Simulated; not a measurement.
**Magnetic state of FeO from several starts**

Wanted: the moments of FeO and the energy of each order that was tried.

Main program and level: unnamed code; PBEsol with U = 4.5 eV on Fe d; plane-wave spin-polarised DFT, collinear, default PAW files, self-consistent single point.

In doubt: warnings of the run leave room for a lower electronic state (step 2), so energies may not be the lowest and differences between runs may mislead.

### 1. The starting structure

Symmetry: I4/mmm, No. 139, tetragonal system. Conventional cell: a = 3.204 Å, b = 3.204 Å, c = 4.167 Å, α = 90.00°, β = 90.00°, γ = 90.00°. Fe has 6 O at 2.08 to 2.27 Å nearest. Nearest to O lie 6 Fe at 2.08 to 2.27 Å. Farther neighbours and most contacts between anions are not listed.

Structure file:

```cif
data_structure
_symmetry_space_group_name_H-M 'P 1'
_symmetry_Int_Tables_number 1
_cell_length_a 3.0780
_cell_length_b 3.0780
_cell_length_c 5.2563
_cell_angle_alpha 102.666
_cell_angle_beta 102.666
_cell_angle_gamma 62.732
_cell_volume 42.78
loop_
_atom_site_label
_atom_site_type_symbol
_atom_site_fract_x
_atom_site_fract_y
_atom_site_fract_z
_atom_site_occupancy
Fe1 Fe 0.50000 0.50000 0.50000 1
Fe2 Fe 0.00000 0.00000 0.00000 1
O3 O 0.75000 0.75000 0.25000 1
O4 O 0.25000 0.25000 0.75000 1
```

### 2. Run 1 (ferro ++)

The density is converged from the given moments; the state reached depends on that start.

All moments start parallel, the simplest order.

The input, input.yaml:

```yaml
crystal:
  lattice:
    - [2.6281662533, -1.6021035014, 0.0]
    - [2.6281662533, 1.6021035014, 0.0]
    - [-1.3498295265, 0.0, 5.080058609]
  atoms:
    - { symbol: Fe, position: [0.5, 0.5, 0.5], spin: 4.0 }
    - { symbol: Fe, position: [0.0, 0.0, 0.0], spin: 4.0 }
    - { symbol: O, position: [0.75, 0.75, 0.25] }
    - { symbol: O, position: [0.25, 0.25, 0.75] }
magnetization:
  spin_polarized: true
kpoints:
  mp_grid: { grid: [8, 8, 6] }
hamiltonian:
  xc: pbesol
  hubbard: { sites: [{ species: Fe, l: d, u_eff: 4.5 }] }
scf:
  occupations: { method: fermi_dirac, width: 0.1 }
checkpoint:
  write: ground.run
  compress: false
  write_wavefunctions: false
  write_every: 100000
```

The run is started by

```bash
$ dft run input.yaml --threads 2 --pin off --max-ram 5120MiB --backend cpu --events-out ev --progress --plain --runs-dir out
```

Numbers of over 12 decimals in the logs are rounded to 6 here.

The log of the run:

```text
Fe: projections on atomic orbitals take those of the free atom [Ne] 3s2 3p6 3d6 4s2, of charge +0.00 (hamiltonian.pseudopotentials.projection_atoms); the dataset's partial waves leave at most 1.1e-6 of an orbital's norm unspanned inside its sphere
O: projections on atomic orbitals take those of the free atom [He] 2s2 2p4, of charge +0.00 (hamiltonian.pseudopotentials.projection_atoms); the dataset's partial waves leave at most 1.9e-8 of an orbital's norm unspanned inside its sphere
Engine: dft, aarch64-unknown-linux-gnu
Pseudopotentials: kind: paw
Pseudopotential: Fe, paw, valence charge 16, recommended cutoff 420 eV (normal), Fe.paw
Pseudopotential: O, paw, valence charge 6, recommended cutoff 420 eV (normal), O.paw
Functional definition: PBEsol
  exchange = pbesol_x
  correlation = pbesol_c
Crystal: 4 atoms, lattice volume = 42.780 Å³
Basis set: ecut = 420 eV, 837 PW (Γ)
Bands: 32, of which v1, the nominal top of the filled ones, is band 22 counted from 1 (21 counted from 0)
Symmetry: 8 space group operations
Space group: I4/mmm (ITA 139), of the structure as read, at distance tolerance 3.5e-5 Å
Magnetic group: BNS 139.531 (UNI 1191), of the structure as read, at distance tolerance 3.5e-5 Å
k-points: 114 of 384
Non-local potential: Fe, projectors of the file, l = 0: 3, l = 1: 2, l = 2: 3, l = 3: 1
Non-local potential: O, projectors of the file, l = 0: 2, l = 1: 2, l = 2: 1
PAW form: soft (Blöchl's): semilocal exchange-correlation on the pseudo side does not see the compensation charge
PAW frozen core: Fe, regenerated for the run's functional, and the local potential with it (the file was generated under x = pbe(κ = 0.804, μ = 0.219515), c = pbe(β = 0.066725))
PAW frozen core: O, regenerated for the run's functional, and the local potential with it (the file was generated under x = pbe(κ = 0.804, μ = 0.219515), c = pbe(β = 0.066725))
PAW one-centre angular grid: Fe, 590 points (default); XC on 64 Gauss nodes
PAW one-centre angular grid: O, 110 points (default); XC on 64 Gauss nodes
Initial density: superposition of atomic densities (chi_scale 0.1, normalization cell, long waves kept (reshape's long-wave potential 0.00 eV rms))
Starting moments: Σ|m| = 8 μB on 2 of 4 sites
Initial wavefunctions: pseudopotential atomic-orbital guess
Functional: x = pbesol(κ = 0.804, μ = 0.123457), c = pbesol(β = 0.046)
SCF iter   1: F=—  HF=-10013.983535 eV  |F-HF|=—  |Δ(HF+E_count)|=         —  Δρ=1.07e-1 (↑6.26e-2 ↓1.07e-1)  dr2=9.52e0  dr2_m=3.99e-1  M=7.986 μB ∫|m|=7.986 μB  β_m=0.30  ethr=3.10e-3  ⟨swp⟩=5.1  Hψ=25081  notcnv=0  defer=13
preconditioner: auto → Kerker (q_TF=auto, 2.741 Å⁻¹)  [metal: Δε(μ)=0.003 eV  Ē_g=12.418 eV  σ=0.100 eV  W_gap=0.01  n_scr=16 (ndim 8)  ℏωp=30.0 eV  f_vac=0.000  D(μ)=4.77/eV (n_scr^D=60)]
spin=Collinear: Kerker preconditioning applied to the charge; magnetization (m = ρ↑ − ρ↓) channel mixes plain (no charge-response kernel on spin).
SCF iter   2: F=—  HF=-10012.676422 eV  |F-HF|=—  |Δ(HF+E_count)|=    1.31e0  Δρ=3.03e-2 (↑2.90e-2 ↓3.03e-2)  dr2=7.05e-1  dr2_m=1.31e-1  M=8.013 μB ∫|m|=8.013 μB  β_m=1.00  ethr=3.10e-3  ⟨swp⟩=3.4  Hψ=16433  notcnv=0  defer=334
SCF iter   3: F=—  HF=-10012.927980 eV  |F-HF|=—  |Δ(HF+E_count)|=   2.52e-1  Δρ=1.75e-2 (↑1.75e-2 ↓1.29e-2)  dr2=1.64e-1  dr2_m=1.41e-2  M=8.023 μB ∫|m|=8.039 μB  β_m=1.00  ethr=1.60e-3  ⟨swp⟩=2.2  Hψ=11058  notcnv=0  defer=315
SCF iter   4: F=—  HF=-10013.112394 eV  |F-HF|=—  |Δ(HF+E_count)|=   1.84e-1  Δρ=7.37e-3 (↑4.63e-3 ↓7.37e-3)  dr2=2.64e-2  dr2_m=3.24e-3  M=8.036 μB ∫|m|=8.062 μB  β_m=1.00  ethr=3.74e-4  ⟨swp⟩=2.1  Hψ=12043  notcnv=0  defer=315
SCF iter   5: F=—  HF=-10013.220635 eV  |F-HF|=—  |Δ(HF+E_count)|=   1.08e-1  Δρ=9.15e-3 (↑2.70e-3 ↓9.15e-3)  dr2=1.26e-2  dr2_m=6.36e-3  M=8.023 μB ∫|m|=8.049 μB  β_m=0.30  ethr=6.01e-5  ⟨swp⟩=2.3  Hψ=12196  notcnv=0  defer=308
Mixer restart at iter 5: flushing history
spin-set hold released at iteration 5 (site moments contracting): the magnetisation degrees of freedom join the quasi-Newton model from the next iteration; the mixer history was flushed
SCF iter   6: F=—  HF=-10013.328049 eV  |F-HF|=—  |Δ(HF+E_count)|=   1.07e-1  Δρ=1.73e-2 (↑2.36e-3 ↓1.73e-2)  dr2=3.35e-2  dr2_m=2.73e-2  M=8.018 μB ∫|m|=8.041 μB  β_m=0.65  ethr=2.86e-5  ⟨swp⟩=1.4  Hψ=7449  notcnv=0  defer=308
SCF iter   7: F=—  HF=-10013.530948 eV  |F-HF|=—  |Δ(HF+E_count)|=   2.03e-1  Δρ=3.08e-2 (↑2.13e-3 ↓3.08e-2)  dr2=1.00e-1  dr2_m=9.13e-2  M=8.012 μB ∫|m|=8.029 μB  β_m=0.82  ethr=2.86e-5  ⟨swp⟩=2.4  Hψ=11022  notcnv=0  defer=308
SCF iter   8: F=—  HF=-10013.356324 eV  |F-HF|=—  |Δ(HF+E_count)|=   1.75e-1  Δρ=2.13e-2 (↑2.53e-3 ↓2.13e-2)  dr2=7.60e-2  dr2_m=4.02e-2  M=8.010 μB ∫|m|=8.039 μB  β_m=0.91  ethr=2.86e-5  ⟨swp⟩=2.0  Hψ=14359  notcnv=0  defer=346
SCF iter   9: F=—  HF=-10013.256644 eV  |F-HF|=—  |Δ(HF+E_count)|=   9.97e-2  Δρ=6.02e-3 (↑3.07e-3 ↓6.02e-3)  dr2=6.67e-3  dr2_m=6.32e-3  M=8.016 μB ∫|m|=8.053 μB  β_m=0.96  ethr=2.86e-5  ⟨swp⟩=2.0  Hψ=15132  notcnv=0  defer=359
[...]
SCF 1 converged in 25 iterations: F = -10013.254317 eV  dr2 = 6.83e-9
  greatest PAW one-centre occupation: 1.005 electrons in one spin orbital (limit 2), on the Fe atom at site 1 (counted from 0), in its partial waves of l = 1
Following the negative reading down, search 1: the free energy F (with its fill's electron-count term) along its direction. At the converged state itself: F - F(close) = +2.547e-11 eV
  point 1 (+, 4.0e-4 eV away): F - F(close) = -1.202e-3 eV
  point 2 (+, 1.6e-3 eV away): F - F(close) = -4.853e-3 eV
  point 3 (+, 6.4e-3 eV away): F - F(close) = -1.977e-2 eV
  point 4 (+, 2.6e-2 eV away): F - F(close) = -8.087e-2 eV
  point 5 (+, 1.0e-1 eV away): F - F(close) = -3.110e-1 eV
  point 6 (+, 4.1e-1 eV away): F - F(close) = -8.727e-1 eV
  point 7 (+, 1.6e0 eV away): F - F(close) = -1.344e0 eV
  point 8 (+, 6.6e0 eV away): F - F(close) = -1.327e0 eV
  point 9 (-, 1.0e-1 eV away): F - F(close) = -2.139e-1 eV
  point 10 (-, 4.1e-1 eV away): F - F(close) = -5.231e-1 eV
  point 11 (-, 1.6e0 eV away): F - F(close) = -9.452e-1 eV
  point 12 (-, 6.6e0 eV away): F - F(close) = -7.911e-1 eV
Initial density: handed on by an earlier stage of this run
Starting moments: Σ|m| = 8 μB on 2 of 4 sites; this step starts from the density that it was given
Initial wavefunctions: those handed on with the density
[...]
preconditioner: auto → none  [insulator: Δε(μ)=0.761 eV  Ē_g=13.072 eV  σ=0.100 eV  W_gap=0.89  n_scr=16 (ndim 8)  ℏωp=30.0 eV  f_vac=0.000  D(μ)=0.01/eV (n_scr^D=0)  ε∞_Penn≈6.3]
[...]
SCF 2 converged in 40 iterations: F = -10014.946367 eV  dr2 = 7.80e-9
The result is that of the SCF that stage 1 started: 1.7 eV lower in free energy than the state whose close was followed first; 25 iterations were spent on what was left
Symmetry: 4 space group operations
Initial density: read from a saved state, or passed on in memory by an earlier SCF of this step, an earlier step, the calling program or the single point that the run made first
Initial wavefunctions: those read from a saved state, or passed on in memory by an earlier step or the calling program
[...]
preconditioner: auto → none  [insulator: Δε(μ)=0.684 eV  Ē_g=13.076 eV  σ=0.100 eV  W_gap=0.88  n_scr=16 (ndim 8)  ℏωp=30.0 eV  f_vac=0.000  D(μ)=0.01/eV (n_scr^D=0)  ε∞_Penn≈6.3]
[...]
SCF iter   3: F=-10014.946374 eV  HF=-10014.946374 eV  |F-HF|=4.16e-9  |Δ(HF+E_count)|=   1.98e-5  Δρ=9.85e-6 (↑9.85e-6 ↓5.27e-6)  dr2=1.70e-8  dr2_m=1.23e-8  M=8.000 μB ∫|m|=8.000 μB  ethr=2.27e-10  ⟨swp⟩=4.2  Hψ=25670  notcnv=0
SCF iter   4: F=—  HF=-10014.946675 eV  |F-HF|=—  |Δ(HF+E_count)|=   3.01e-4  Δρ=6.81e-5 (↑6.81e-5 ↓4.40e-5)  dr2=1.57e-6  dr2_m=3.63e-7  M=8.000 μB ∫|m|=8.000 μB  ethr=3.86e-11  ⟨swp⟩=4.5  Hψ=38211  notcnv=0
SCF iter   5: F=-10014.946680 eV  HF=-10014.946680 eV  |F-HF|=7.80e-9  |Δ(HF+E_count)|=   5.26e-6  Δρ=4.30e-6 (↑4.30e-6 ↓4.15e-6)  dr2=1.54e-8  dr2_m=2.23e-9  M=8.000 μB ∫|m|=8.000 μB  ethr=2.27e-10  ⟨swp⟩=3.9  Hψ=29013  notcnv=0
iter 6 did not close the SCF: its close was put off until two iterations running show no level that it waits for move by more than its bar (scf_convergence_deferred on its scf_iter line)
SCF iter   6: F=-10014.946680 eV  HF=-10014.946680 eV  |F-HF|=7.84e-9  |Δ(HF+E_count)|=  1.64e-11  Δρ=4.31e-6 (↑4.31e-6 ↓4.17e-6)  dr2=1.55e-8  dr2_m=2.24e-9  M=8.000 μB ∫|m|=8.000 μB  ethr=3.50e-11  ⟨swp⟩=2.4  Hψ=29625  notcnv=0
SCF iter   7: F=-10014.946680 eV  HF=-10014.946680 eV  |F-HF|=2.67e-9  |Δ(HF+E_count)|=  3.17e-10  Δρ=1.75e-6 (↑1.75e-6 ↓1.61e-6)  dr2=2.95e-9  dr2_m=4.61e-11  M=8.000 μB ∫|m|=8.000 μB  ethr=5.61e-11  ⟨swp⟩=1.0  Hψ=18349  notcnv=0
SCF 3 converged in 7 iterations: F = -10014.946680 eV  dr2 = 2.95e-9
  greatest PAW one-centre occupation: 1.005 electrons in one spin orbital (limit 2), on the Fe atom at site 0 (counted from 0), in its partial waves of l = 1
an SCF along what the orbitals of the run's state read of its open shells (or to have them read: on a GPU, or by another smearing), with 4 of the crystal's symmetry operations given up, reached no lower state that the run goes on to. This is no proof of a minimum
k-points: 196 of 384
iter 1 solved again at ethr=1.76e-11 eV; its pass at ethr=2.27e-6 eV (dr2=7.76e-9 eV) is discarded
SCF iter   1: F=—  HF=-10014.946367 eV  |F-HF|=—  |Δ(HF+E_count)|=         —  Δρ=8.74e-6 (↑4.76e-7 ↓8.74e-6)  dr2=7.76e-9  dr2_m=7.43e-9  M=8.000 μB ∫|m|=8.000 μB  ethr=1.76e-11  ⟨swp⟩=1.0  Hψ=56934  notcnv=0
SCF iter   2: F=—  HF=-10014.946364 eV  |F-HF|=—  |Δ(HF+E_count)|=   2.38e-6  Δρ=2.16e-4 (↑2.16e-4 ↓1.27e-4)  dr2=1.56e-5  dr2_m=1.04e-6  M=8.000 μB ∫|m|=8.000 μB  ethr=2.27e-6  ⟨swp⟩=4.0  Hψ=72129  notcnv=0
SCF iter   3: F=-10014.946365 eV  HF=-10014.946365 eV  |F-HF|=2.18e-8  |Δ(HF+E_count)|=   7.08e-7  Δρ=7.90e-6 (↑7.90e-6 ↓5.87e-6)  dr2=3.04e-8  dr2_m=1.46e-9  M=8.000 μB ∫|m|=8.000 μB  ethr=2.27e-10  ⟨swp⟩=4.4  Hψ=44093  notcnv=0
an SCF along what the orbitals of the run's state read of its open shells (or to have them read: on a GPU, or by another smearing), with 4 of the crystal's symmetry operations given up (196 k-points in place of 114), reached no lower state that the run goes on to. This is no proof of a minimum
WARN: an SCF from antiferromagnetic starting moments (-4.00, 4.00, 0.00, 0.00 Bohr magnetons, atom by atom) was not made, by what the run has read of turns of its moments that order reads lower: the deck asks for what bars it, or types moments that do (magnetization.spin_polarized, in the input reference, names some of the keys), or the run goes by scf.lower_state_search: light, the default, which as a rule tries one only behind a close that has lost an order of both signs, or on which an open d or half-filled 4f shell of a PAW file has lost a moment that was set nearer to Hund's than to what is left; [rest of the remark cut]
SCF converged after 40 iterations
Magnetization: 8.0000 μB (26.0000 up, 18.0000 down)
Absolute magnetization: 8.0001 μB (∫|ρ↑−ρ↓|, with the PAW one-centre terms)
Spin contamination: 0.0104 ħ² per cell (⟨S²⟩ above its minimum at these occupations)
Per-site moments (μB) at R_I (Å): [(3.424655, 0.859399), (3.424655, 0.859399), (0.183689, 0.859399), (0.183689, 0.859399)]
Free energy (F): -10014.946367 eV
Harris-Foulkes:  -10014.946367 eV  (|F-HF|=2.86e-8)
Internal energy: -10014.946049 eV  (E = F + TS)
E sigma→0 (E₀):  -10014.946208 eV
Entropy (-TS):   -0.000318 eV (-0.079 meV/atom)
Fermi energy:    12.764876 eV
--- Per-component energies (eV) ---
  E_band       = -606.881977
  E_kinetic    = 1024.912855
  E_local      = -5388.579915  (includes V_loc(G=0)·N_el)
  E_nonlocal   = 565.642531
  E_hartree    = 2188.188826
  E_xc         = -370.616637
  E_vxc        = -477.481264  (∫ρ·V_xc dr)
  E_hubbard    = 1.269936  (on-site DFT+U / exact-exchange correction)
  E_vhub       = -25.589890  (the Hubbard potential's part of the band-sum identity)
  E_paw        = -2986.094102  (= ΣΔE_a)
  E_vpaw       = -682.170405  (= ΣTr[D̂ρ^β])
  E_aug_tail   = 0.005844  (compensation charges beyond the density's cutoff)
  E_ewald      = -5050.104365
  E_core_change = 0.428979  (= ΣΔE_core)
  E_smearing   = -0.000318  (= −TS)
  E_closure    = 0.000000  (closes the sum)
  Σ components = -10014.946367   (vs F -10014.946367, Δ=0.00e0)
--- Band table (eV; the first three rows and the last of 228) ---
  k-point 0 ↑: bands = [... 18 lower, 7.8450, 8.3552, 9.6358, 9.7071, 10.0465, 10.0510, 11.8810, 12.2871, ... 6 higher]
  k-point 1 ↑: bands = [... 18 lower, 7.7908, 8.2302, 9.4521, 9.6191, 10.1418, 10.2220, 11.7836, 12.1545, ... 6 higher]
  k-point 2 ↑: bands = [... 18 lower, 7.6510, 7.8453, 9.1797, 9.4171, 10.6319, 10.6454, 11.5067, 11.7839, ... 6 higher]
  k-point 113 ↓: bands = [... 18 lower, 15.7347, 15.7347, 15.9161, 15.9161, 16.1637, 16.1637, 16.9826, 16.9826, ... 6 higher]
Occupation matrices written to <dir>
```

It took 3.2 min on 2 threads of Arm Neoverse V2, shared host; peak memory 1.6 GiB.

The column dr2 measures how far the density is from self-consistency, as an energy; F and HF (Harris–Foulkes) agree once it is small.

Site moment by atom:

| atom | site moment (μB) |
| --- | --- |
| Fe1 | 3.42 |
| Fe2 | 3.42 |
| O3 | 0.18 |
| O4 | 0.18 |

The run ends ferromagnetic, with moments up to 3.42 μB.

### 3. Start 2: antiferro +−

Now an order with opposed moments, at the same cutoff and smearing.

The shells start from the occupation matrices of the lowest run so far, in the hope that the orders share one orbital state.

The input, input.yaml:

```yaml
crystal:
  lattice:
    - [2.6281662533, -1.6021035014, 0.0]
    - [2.6281662533, 1.6021035014, 0.0]
    - [-1.3498295265, 0.0, 5.080058609]
  atoms:
    - { symbol: Fe, position: [0.5, 0.5, 0.5], spin: 4.0 }
    - { symbol: Fe, position: [0.0, 0.0, 0.0], spin: -4.0 }
    - { symbol: O, position: [0.75, 0.75, 0.25] }
    - { symbol: O, position: [0.25, 0.25, 0.75] }
magnetization:
  spin_polarized: true
kpoints:
  mp_grid: { grid: [8, 8, 6] }
hamiltonian:
  xc: pbesol
  hubbard:
    occupation_matrices:
      a0_more:
        matrix:
          - [0.9979, -0.0004, 0.0, -0.0003, 0.0]
          - [-0.0004, 0.9944, 0.0, -0.0022, 0.0]
          - [0.0, 0.0, 0.9971, 0.0, 0.0006]
          - [-0.0003, -0.0022, 0.0, 0.9966, 0.0]
          - [0.0, 0.0, 0.0006, 0.0, 0.9976]
      a0_less:
        matrix:
          - [0.6577, -0.2657, 0.0, 0.3639, 0.0]
          - [-0.2657, 0.2129, 0.0, -0.1177, 0.0]
          - [0.0, 0.0, 0.0596, 0.0, -0.0185]
          - [0.3639, -0.1177, 0.0, 0.278, 0.0]
          - [0.0, 0.0, -0.0185, 0.0, 0.0565]
      a1_more:
        matrix:
          - [0.9979, -0.0004, 0.0, -0.0003, 0.0]
          - [-0.0004, 0.9944, 0.0, -0.0022, 0.0]
          - [0.0, 0.0, 0.9971, 0.0, 0.0006]
          - [-0.0003, -0.0022, 0.0, 0.9966, 0.0]
          - [0.0, 0.0, 0.0006, 0.0, 0.9976]
      a1_less:
        matrix:
          - [0.6577, -0.2657, 0.0, 0.3639, 0.0]
          - [-0.2657, 0.2129, 0.0, -0.1177, 0.0]
          - [0.0, 0.0, 0.0596, 0.0, -0.0185]
          - [0.3639, -0.1177, 0.0, 0.278, 0.0]
          - [0.0, 0.0, -0.0185, 0.0, 0.0565]
    sites:
      - { site: 0, l: d, u_eff: 4.5, starting_ns: [{ spin: up, occupation_matrix: a0_more }, { spin: down, occupation_matrix: a0_less }] }
      - { site: 1, l: d, u_eff: 4.5, starting_ns: [{ spin: up, occupation_matrix: a1_less }, { spin: down, occupation_matrix: a1_more }] }
scf:
  occupations: { method: fermi_dirac, width: 0.1 }
  lower_state_search: "off"
checkpoint:
  write: ground.run
  compress: false
  write_wavefunctions: false
  write_every: 100000
```

The log of the run:

```text
[...]
Crystal: 4 atoms, lattice volume = 42.780 Å³
Basis set: ecut = 420 eV, 837 PW (Γ)
Bands: 32, of which v1, the nominal top of the filled ones, is band 22 counted from 1 (21 counted from 0)
Symmetry: 4 space group operations
[...]
k-points: 114 of 384
[...]
Starting moments: Σ|m| = 8 μB on 2 of 4 sites
Starting magnetic order: antiferromagnet; a translation exchanges its spin sublattices: spin-degenerate at every k-point
[...]
SCF iter   1: F=—  HF=-10016.341045 eV  |F-HF|=—  |Δ(HF+E_count)|=         —  Δρ=1.07e-1 (↑1.07e-1 ↓1.07e-1)  dr2=1.10e1  dr2_m=8.96e-1  M=0.000 μB ∫|m|=6.943 μB  β_m=0.30  ethr=3.10e-3  ⟨swp⟩=4.8  Hψ=12569  notcnv=0  defer=72
[...]
SCF iter  36: F=-10015.077464 eV  HF=-10015.077464 eV  |F-HF|=3.50e-8  |Δ(HF+E_count)|=   7.17e-7  Δρ=7.05e-6 (↑7.05e-6 ↓7.05e-6)  dr2=9.87e-9  dr2_m=9.67e-9  M=0.000 μB ∫|m|=7.502 μB  ethr=2.12e-10  ⟨swp⟩=3.1  Hψ=9152  notcnv=0
SCF 1 converged in 36 iterations: F = -10015.077464 eV  dr2 = 9.87e-9
[...]
SCF converged after 36 iterations
Magnetization: 0.0000 μB (22.0000 up, 22.0000 down)
Absolute magnetization: 7.5024 μB (∫|ρ↑−ρ↓|, with the PAW one-centre terms)
[...]
Per-site moments (μB) at R_I (Å): [(3.380552, 0.859399), (-3.380552, 0.859399), (2.1562381759943525e-16, 0.859399), (-2.2186214880357658e-16, 0.859399)]
Free energy (F): -10015.077464 eV
[...]
Internal energy: -10015.077447 eV  (E = F + TS)
E sigma→0 (E₀):  -10015.077456 eV
Entropy (-TS):   -0.000017 eV (-0.004 meV/atom)
Fermi energy:    12.742744 eV
[...]
--- Specified on-site occupations, and those of the state reported ---
  electrons in the specified blocks: 12.4966 specified, 12.5416 found
  site 1 (l=d) ↑: largest change of an orbital's occupation 0.3122; electrons 1.2647 specified, 1.2921 found; spectral distance 0.0179
  site 0 (l=d) ↓: largest change of an orbital's occupation 0.3122; electrons 1.2647 specified, 1.2921 found; spectral distance 0.0179
[...]
Occupation matrices written to <dir>
```

Elapsed: 14 s, on 2 threads; peak memory 0.49 GiB.

Site moment by atom:

```csv
atom,site moment (μB)
Fe1,3.38
Fe2,-3.38
O3,0.00
O4,0.00
```

The run ends antiferromagnetic, with moments up to 3.38 μB, 32.8 meV an atom below the first run in free energy.

[end of part 1 of 2]

[Logs and program files are shortened in this print: banners, set-up blocks, solver, clock and traceback lines can be left out without a mark of their own.]

[Logs are printed without paths, hosts, clocks, repeated set-up lines and the standing remarks that a program may print on its own settings, such as how far it seeks lower states.]

[Hosts, paths, dates, database ids (printed as entryN), source tags and the programs' standing remarks are cut or masked in the printed files.]

[Where a cell is said to come from a database of computed structures, the database is the Materials Project.]
